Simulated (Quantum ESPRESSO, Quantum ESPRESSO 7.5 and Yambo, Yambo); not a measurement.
# AgBr (Bromargyrite): G0W0 with Yambo, start to end

Aim: the G0W0 gap of AgBr (Bromargyrite) on PBE, step by step.

Method: PBE and many-body steps on it, plane waves, in Quantum ESPRESSO 7.5 and Yambo 5.3.0.

## 1. Starting point

Symmetry: Fm-3m, No. 225, cubic system. The conventional cell has a = 5.775 Å, b = 5.775 Å, c = 5.775 Å, α = 90.00°, β = 90.00°, γ = 90.00°. Nearest to Ag lie 6 Br at 2.89 Å. Nearest to Br lie 6 Ag at 2.89 Å. Farther neighbours and most contacts between anions are not listed.

The cell and positions come from the Crystallography Open Database and are kept as given unless a step says otherwise.

## 2. Ground state

This step: Quantum ESPRESSO 7.5; DFT, PBE, plane waves, norm-conserving pseudopotentials.

The ground-state density comes first.

Input file pw.in:

```
&control
  calculation = 'scf'
  prefix = 'x'
  outdir = 'o'
  pseudo_dir = 'pseudo'
/
&system
  ibrav = 0
  nat = 2
  ntyp = 2
  ecutwfc = 76.0
  nbnd = 23
  force_symmorphic = .true.
/
&electrons
  conv_thr = 1e-10
  electron_maxstep = 80
  mixing_beta = 0.5
/
ATOMIC_SPECIES
  Ag 107.87 Ag.upf
  Br 79.904 Br.upf
CELL_PARAMETERS angstrom
  0.0000000000 2.8872500000 2.8872500000
  2.8872500000 -0.0000000000 2.8872500000
  2.8872500000 2.8872500000 0.0000000000
ATOMIC_POSITIONS crystal
  Ag 0.0000000000 0.0000000000 0.0000000000
  Br 0.5000000000 0.5000000000 0.5000000000
K_POINTS automatic
  6 6 6 0 0 0
```

Started as:

```
$ OMP_NUM_THREADS=1 mpirun -n 4 pw.x -nk 4 -in pw.in > pw.out
```

The log of the run:

```text
Program PWSCF v.7.5 starts

     This program is part of the open-source Quantum ESPRESSO suite
     for quantum simulation of materials; please cite
         "P. Giannozzi et al., J. Phys.:Condens. Matter 21 395502 (2009);
         "P. Giannozzi et al., J. Phys.:Condens. Matter 29 465901 (2017);
         "P. Giannozzi et al., J. Chem. Phys. 152 154105 (2020);
     in publications or presentations arising from this work. More details at
     Message from routine setup:
     using ibrav=0 with symmetry is DISCOURAGED, use correct ibrav instead

     G-vector sticks info

     bravais-lattice index     =            0
     lattice parameter (alat)  =       7.7161  a.u.
     unit-cell volume          =     324.8477 (a.u.)^3
     number of atoms/cell      =            2
     number of atomic types    =            2
     number of electrons       =        36.00
     number of Kohn-Sham states=           23
     kinetic-energy cutoff     =      76.0000  Ry
     charge density cutoff     =     304.0000  Ry
     scf convergence threshold =      1.0E-10
     mixing beta               =       0.5000
     number of iterations used =            8  plain     mixing
     Exchange-correlation= PBE
                           (   1   4   3   4   0   0   0)

     celldm(1)=   7.716107  celldm(2)=   0.000000  celldm(3)=   0.000000
     celldm(4)=   0.000000  celldm(5)=   0.000000  celldm(6)=   0.000000

     crystal axes: (cart. coord. in units of alat)
               a(1) = (   0.000000   0.707107   0.707107 )
               a(2) = (   0.707107  -0.000000   0.707107 )
               a(3) = (   0.707107   0.707107   0.000000 )

     reciprocal axes: (cart. coord. in units 2 pi/alat)
               b(1) = ( -0.707107  0.707107  0.707107 )
               b(2) = (  0.707107 -0.707107  0.707107 )
               b(3) = (  0.707107  0.707107 -0.707107 )
     Pseudo is Norm-conserving + core correction, Zval = 19.0
     Generated using ONCVPSP code by D. R. Hamann
     Using radial grid of 1538 points,  6 beta functions with:
     Pseudo is Norm-conserving + core correction, Zval = 17.0
     Generated using ONCVPSP code by D. R. Hamann
     Using radial grid of 1098 points,  6 beta functions with:
     Ag               19.00   107.87000     Ag( 1.00)
     Br               17.00    79.90400     Br( 1.00)

     48 Sym. Ops., with inversion, found

   Cartesian axes

     site n.     atom                  positions (alat units)
         1        Ag     tau(   1) = (   0.0000000   0.0000000   0.0000000  )
         2        Br     tau(   2) = (   0.7071068   0.7071068   0.7071068  )

     number of k points=    16
                       cart. coord. in units 2pi/alat
        k(    1) = (   0.0000000   0.0000000   0.0000000), wk =   0.0092593
        k(    2) = (   0.1178511   0.1178511  -0.1178511), wk =   0.0740741
        k(    3) = (   0.2357023   0.2357023  -0.2357023), wk =   0.0740741
        k(    4) = (  -0.3535534  -0.3535534   0.3535534), wk =   0.0370370
        k(    5) = (   0.2357023   0.0000000  -0.0000000), wk =   0.0555556
        k(    6) = (   0.3535534   0.1178511  -0.1178511), wk =   0.2222222
        k(    7) = (  -0.2357023  -0.4714045   0.4714045), wk =   0.2222222
        k(    8) = (  -0.1178511  -0.3535534   0.3535534), wk =   0.2222222
        k(    9) = (   0.0000000  -0.2357023   0.2357023), wk =   0.1111111
        k(   10) = (   0.4714045   0.0000000  -0.0000000), wk =   0.0555556
     [... 4 further rows ...]
        k(   15) = (  -0.1178511  -0.3535534   0.5892557), wk =   0.2222222
        k(   16) = (  -0.7071068   0.2357023   0.0000000), wk =   0.1111111

     Dense  grid:    29123 G-vectors     FFT dimensions: (  45,  45,  45)

     Initial potential from superposition of free atoms

     starting charge      35.9995, renormalised to      36.0000
     Starting wfcs are   19 randomized atomic wfcs +    4 random wfcs

     per-process dynamical memory:    29.6 Mb

     Self-consistent Calculation

     iteration #  1     ecut=    76.00 Ry     beta= 0.50

     Threshold (ethr) on eigenvalues was too large:
     Diagonalizing with lowered threshold

     total energy              =    -580.82742874 Ry
     estimated scf accuracy    <       0.02654878 Ry

     iteration #  2     ecut=    76.00 Ry     beta= 0.50

     total energy              =    -580.83468106 Ry
     estimated scf accuracy    <       0.00494654 Ry

     iteration #  3     ecut=    76.00 Ry     beta= 0.50

     total energy              =    -580.83557517 Ry
     estimated scf accuracy    <       0.00030962 Ry

     iteration #  4     ecut=    76.00 Ry     beta= 0.50

     total energy              =    -580.83560811 Ry
     estimated scf accuracy    <       0.00002358 Ry

     iteration #  5     ecut=    76.00 Ry     beta= 0.50

     total energy              =    -580.83561060 Ry
     estimated scf accuracy    <       0.00000160 Ry

     iteration #  6     ecut=    76.00 Ry     beta= 0.50

     total energy              =    -580.83561080 Ry
     estimated scf accuracy    <       0.00000002 Ry

     iteration #  7     ecut=    76.00 Ry     beta= 0.50

     total energy              =    -580.83561081 Ry
     estimated scf accuracy    <          2.2E-09 Ry

     iteration #  8     ecut=    76.00 Ry     beta= 0.50

     total energy              =    -580.83561081 Ry
     estimated scf accuracy    <          3.8E-10 Ry

     iteration #  9     ecut=    76.00 Ry     beta= 0.50

     End of self-consistent calculation

          k = 0.0000 0.0000 0.0000 (  3695 PWs)   bands (ev):

   -80.6914 -51.2099 -51.2099 -51.2095 -51.2095 -51.2095 -44.2125 -44.2125
   -44.2125  -5.5764   6.6720   6.6720   6.6720   6.6726   6.6726   7.5251
     7.5251   7.5251  10.0695  19.3263  19.3263  19.3263  20.6112

          k = 0.1179 0.1179-0.1179 (  3632 PWs)   bands (ev):

   -80.6912 -51.2099 -51.2099 -51.2095 -51.2095 -51.2095 -44.2129 -44.2125
   -44.2125  -5.4768   6.0307   6.1077   6.1077   6.7427   6.7427   7.1277
     8.2043   8.2043  11.3616  17.4621  18.5440  18.5440  20.3500

          k = 0.2357 0.2357-0.2357 (  3633 PWs)   bands (ev):

   -80.6912 -51.2099 -51.2099 -51.2095 -51.2095 -51.2095 -44.2136 -44.2126
   -44.2126  -5.2644   4.7818   5.5376   5.5376   6.8890   6.8890   7.2082
     9.0342   9.0342  12.8929  16.0160  16.8812  16.8812  20.7101

          k =-0.3536-0.3536 0.3536 (  3648 PWs)   bands (ev):

     [... further k-points ...]

     highest occupied, lowest unoccupied level (ev):     9.3930   10.0695

!    total energy              =    -580.83561081 Ry
     estimated scf accuracy    <          9.5E-12 Ry

     The total energy is the sum of the following terms:
     one-electron contribution =    -317.34591710 Ry
     hartree contribution      =     165.01635383 Ry
     xc contribution           =     -90.89128098 Ry
     ewald contribution        =    -337.61476655 Ry

     convergence has been achieved in   9 iterations

     XML data file, charge density, pseudopotentials, collected wavefunctions

=------------------------------------------------------------------------------=
   JOB DONE.
=------------------------------------------------------------------------------=
```

Elapsed: 12 s, on 4 MPI ranks of Intel Xeon Platinum 8259CL at 2.50GHz (Skylake/Cascade Lake), shared host; peak memory 0.3 GiB.

Numbers from this step:

| Item | Value |
| --- | --- |
| total energy | -7902.6711 eV |
| gap | 0.6765 eV |
| k of the valence top | 0, 0, -0.5 |
| k of the conduction bottom | 0, 0, 0 |
| least direct gap | 2.544 eV |

The gap is indirect, with the least direct gap 1.87 eV higher.

## 3. Bands along the symmetry lines

Levels along a band path, at the cheap level, show where the edges lie and whether the meshes to come will hold them.

Input file pw.in:

```
&control
  calculation = 'bands'
  prefix = 'x'
  outdir = 'o'
  pseudo_dir = 'pseudo'
/
&system
  ibrav = 0
  nat = 2
  ntyp = 2
  ecutwfc = 76.0
  nbnd = 24
  force_symmorphic = .true.
/
&electrons
  conv_thr = 1e-9
  electron_maxstep = 80
  diago_full_acc = .true.
  diago_thr_init = 5e-6
/
ATOMIC_SPECIES
  Ag 107.87 Ag.upf
  Br 79.904 Br.upf
CELL_PARAMETERS angstrom
  0.0000000000 2.8872500000 2.8872500000
  2.8872500000 -0.0000000000 2.8872500000
  2.8872500000 2.8872500000 0.0000000000
ATOMIC_POSITIONS crystal
  Ag 0.0000000000 0.0000000000 0.0000000000
  Br 0.5000000000 0.5000000000 0.5000000000
K_POINTS crystal
  50
  0.00000000 0.00000000 0.00000000 1
  0.06250000 0.00000000 0.06250000 1
  0.12500000 0.00000000 0.12500000 1
  0.18750000 0.00000000 0.18750000 1
  0.25000000 0.00000000 0.25000000 1
  0.31250000 0.00000000 0.31250000 1
  0.37500000 0.00000000 0.37500000 1
  0.43750000 0.00000000 0.43750000 1
  0.50000000 0.00000000 0.50000000 1
  0.51562500 0.03125000 0.51562500 1
  0.53125000 0.06250000 0.53125000 1
  0.54687500 0.09375000 0.54687500 1
  0.56250000 0.12500000 0.56250000 1
  0.57812500 0.15625000 0.57812500 1
  0.59375000 0.18750000 0.59375000 1
  0.60937500 0.21875000 0.60937500 1
  0.62500000 0.25000000 0.62500000 1
  0.37500000 0.37500000 0.75000000 1
  0.32812500 0.32812500 0.65625000 1
  0.28125000 0.28125000 0.56250000 1
  0.23437500 0.23437500 0.46875000 1
  0.18750000 0.18750000 0.37500000 1
  0.14062500 0.14062500 0.28125000 1
  0.09375000 0.09375000 0.18750000 1
  0.04687500 0.04687500 0.09375000 1
  0.00000000 0.00000000 0.00000000 1
  0.06250000 0.06250000 0.06250000 1
  0.12500000 0.12500000 0.12500000 1
  0.18750000 0.18750000 0.18750000 1
  0.25000000 0.25000000 0.25000000 1
  0.31250000 0.31250000 0.31250000 1
  0.37500000 0.37500000 0.37500000 1
  0.43750000 0.43750000 0.43750000 1
  0.50000000 0.50000000 0.50000000 1
  0.50000000 0.46875000 0.53125000 1
  0.50000000 0.43750000 0.56250000 1
  0.50000000 0.40625000 0.59375000 1
  0.50000000 0.37500000 0.62500000 1
  0.50000000 0.34375000 0.65625000 1
  0.50000000 0.31250000 0.68750000 1
  0.50000000 0.28125000 0.71875000 1
  0.50000000 0.25000000 0.75000000 1
  0.50000000 0.21875000 0.71875000 1
  0.50000000 0.18750000 0.68750000 1
  0.50000000 0.15625000 0.65625000 1
  0.50000000 0.12500000 0.62500000 1
  0.50000000 0.09375000 0.59375000 1
  0.50000000 0.06250000 0.56250000 1
  0.50000000 0.03125000 0.53125000 1
  0.50000000 0.00000000 0.50000000 1
```

The log of the run:

```text
[banner, memory and clock lines left out]
Program PWSCF v.7.5 starts

     Atomic positions and unit cell read from directory:
     o/x.save/

     Message from routine setup:
     using ibrav=0 with symmetry is DISCOURAGED, use correct ibrav instead

     G-vector sticks info

     bravais-lattice index     =            0
     lattice parameter (alat)  =       7.7161  a.u.
     unit-cell volume          =     324.8477 (a.u.)^3
     number of atoms/cell      =            2
     number of atomic types    =            2
     number of electrons       =        36.00
     number of Kohn-Sham states=           24
     kinetic-energy cutoff     =      76.0000  Ry
     charge density cutoff     =     304.0000  Ry
     Exchange-correlation= PBE
                           (   1   4   3   4   0   0   0)

     celldm(1)=   7.716107  celldm(2)=   0.000000  celldm(3)=   0.000000
     celldm(4)=   0.000000  celldm(5)=   0.000000  celldm(6)=   0.000000

     crystal axes: (cart. coord. in units of alat)
               a(1) = (   0.000000   0.707107   0.707107 )
               a(2) = (   0.707107  -0.000000   0.707107 )
               a(3) = (   0.707107   0.707107   0.000000 )

     reciprocal axes: (cart. coord. in units 2 pi/alat)
               b(1) = ( -0.707107  0.707107  0.707107 )
               b(2) = (  0.707107 -0.707107  0.707107 )
               b(3) = (  0.707107  0.707107 -0.707107 )
     Pseudo is Norm-conserving + core correction, Zval = 19.0
     Generated using ONCVPSP code by D. R. Hamann
     Using radial grid of 1538 points,  6 beta functions with:
     Pseudo is Norm-conserving + core correction, Zval = 17.0
     Generated using ONCVPSP code by D. R. Hamann
     Using radial grid of 1098 points,  6 beta functions with:
     Ag               19.00   107.87000     Ag( 1.00)
     Br               17.00    79.90400     Br( 1.00)

     48 Sym. Ops., with inversion, found

   Cartesian axes

     site n.     atom                  positions (alat units)
         1        Ag     tau(   1) = (   0.0000000   0.0000000   0.0000000  )
         2        Br     tau(   2) = (   0.7071068   0.7071068   0.7071068  )

     number of k points=    50
                       cart. coord. in units 2pi/alat
        k(    1) = (   0.0000000   0.0000000   0.0000000), wk =   0.0400000
        k(    2) = (   0.0000000   0.0883883   0.0000000), wk =   0.0400000
        k(    3) = (   0.0000000   0.1767767   0.0000000), wk =   0.0400000
[...]
[... 38 further rows ...]
        k(   49) = (   0.0441942   0.7071068   0.0000000), wk =   0.0400000
        k(   50) = (   0.0000000   0.7071068   0.0000000), wk =   0.0400000

     Dense  grid:    29123 G-vectors     FFT dimensions: (  45,  45,  45)

     The potential is recalculated from file :
     o/x.save/charge-density

     Starting wfcs are   19 randomized atomic wfcs +    5 random wfcs

     Band Structure Calculation

     End of band structure calculation

          k = 0.0000 0.0000 0.0000 (  3695 PWs)   bands (ev):

   -80.6914 -51.2099 -51.2099 -51.2095 -51.2095 -51.2095 -44.2126 -44.2126
   -44.2126  -5.5764   6.6719   6.6719   6.6719   6.6726   6.6726   7.5251
     7.5251   7.5251  10.0695  19.3263  19.3263  19.3263  20.6109  21.1270

          k = 0.0000 0.0884 0.0000 (  3655 PWs)   bands (ev):

[...]
k = 0.0000 0.1768 0.0000 (  3643 PWs)   bands (ev):

[...]
k =-0.0000 0.2652 0.0000 (  3635 PWs)   bands (ev):

[...]
k = 0.0000 0.4419-0.0000 (  3619 PWs)   bands (ev):

[...]
k =-0.0000 0.5303 0.0000 (  3623 PWs)   bands (ev):

[...]
k = 0.0000 0.6187-0.0000 (  3624 PWs)   bands (ev):

[...]
k = 0.4640 0.4640-0.0000 (  3627 PWs)   bands (ev):

[...]
k = 0.3315 0.3315-0.0000 (  3635 PWs)   bands (ev):

[...]
k = 0.3094 0.7071-0.0000 (  3656 PWs)   bands (ev):

[...]
k = 0.2210 0.7071-0.0000 (  3636 PWs)   bands (ev):

[...]
k = 0.1768 0.7071-0.0000 (  3634 PWs)   bands (ev):

[...]
k = 0.0442 0.7071 0.0000 (  3614 PWs)   bands (ev):

[...]
k = 0.0000 0.7071 0.0000 (  3612 PWs)   bands (ev):

[...]
-44.2131  -5.1219   5.2448   6.4122   6.6477   6.6477   6.8265   7.0645
     7.0645   7.1540  11.0344  16.4868  18.3896  20.3618  20.3618  24.3149

     XML data file, pseudopotentials, collected wavefunctions
```

Run time: 8.8 s. Hardware: 4 MPI ranks; peak memory 0.26 GiB; 34 s of CPU time.

This step gave:

```yaml
gap: 0.6765 eV
k_of_the_valence_top: 0.5, 0.5, 0.5
k_of_the_conduction_bottom: 0, 0, 0
least_direct_gap: 2.544 eV
```

The gap is 0.676 eV, as in the run before at this level.

Electronic bands along the path, in eV, zero at the top of the highest filled band:

| point | band 15 | band 16 | band 17 | band 18 | band 19 | band 20 | band 21 | band 22 |
| --- | --- | --- | --- | --- | --- | --- | --- | --- |
| Γ | -2.72 | -1.87 | -1.87 | -1.87 | 0.68 | 9.93 | 9.93 | 9.93 |
| halfway | -2.64 | -1.81 | -1.81 | -1.60 | 3.25 | 6.69 | 7.86 | 9.49 |
| X | -2.57 | -2.33 | -2.33 | -2.24 | 1.64 | 7.09 | 9.00 | 10.97 |
| halfway | -2.34 | -2.28 | -2.08 | -1.93 | 2.05 | 7.10 | 8.75 | 10.34 |
| U | -2.38 | -2.16 | -1.97 | -1.17 | 2.98 | 6.84 | 8.21 | 9.15 |
| jump to K | -2.38 | -2.16 | -1.97 | -1.17 | 2.98 | 6.84 | 8.21 | 9.15 |
| halfway | -2.49 | -2.00 | -1.74 | -0.20 | 3.75 | 6.49 | 7.50 | 7.83 |
| Γ | -2.72 | -1.87 | -1.87 | -1.87 | 0.68 | 9.93 | 9.93 | 9.93 |
| halfway | -2.58 | -2.25 | -0.74 | -0.74 | 2.86 | 7.17 | 8.25 | 8.25 |
| L | -2.43 | -2.09 | 0.00 | 0.00 | 3.79 | 6.49 | 6.81 | 6.81 |
| halfway | -2.42 | -2.14 | -1.17 | -0.59 | 4.48 | 5.27 | 7.84 | 7.90 |
| W | -2.32 | -2.23 | -2.23 | -1.48 | 3.76 | 7.15 | 7.68 | 7.68 |
| halfway | -2.33 | -2.33 | -2.27 | -1.72 | 2.47 | 7.18 | 8.53 | 9.07 |
| X | -2.57 | -2.33 | -2.33 | -2.24 | 1.64 | 7.09 | 9.00 | 10.97 |

(Part 1 of 3 ends here.)

[Paths, hosts, dates, memory and timing lines, banners, echoed tables and standing remarks are left out of the program output.]

[Logs are printed without paths, hosts, clocks, repeated set-up lines and the standing remarks that a program may print on its own settings, such as how far it seeks lower states.]

[Runs of the session that timed out or met a known fault of the program may be left out.]

[Hosts, paths, dates, database ids (printed as entryN), source tags and the programs' standing remarks are cut or masked in the printed files.]
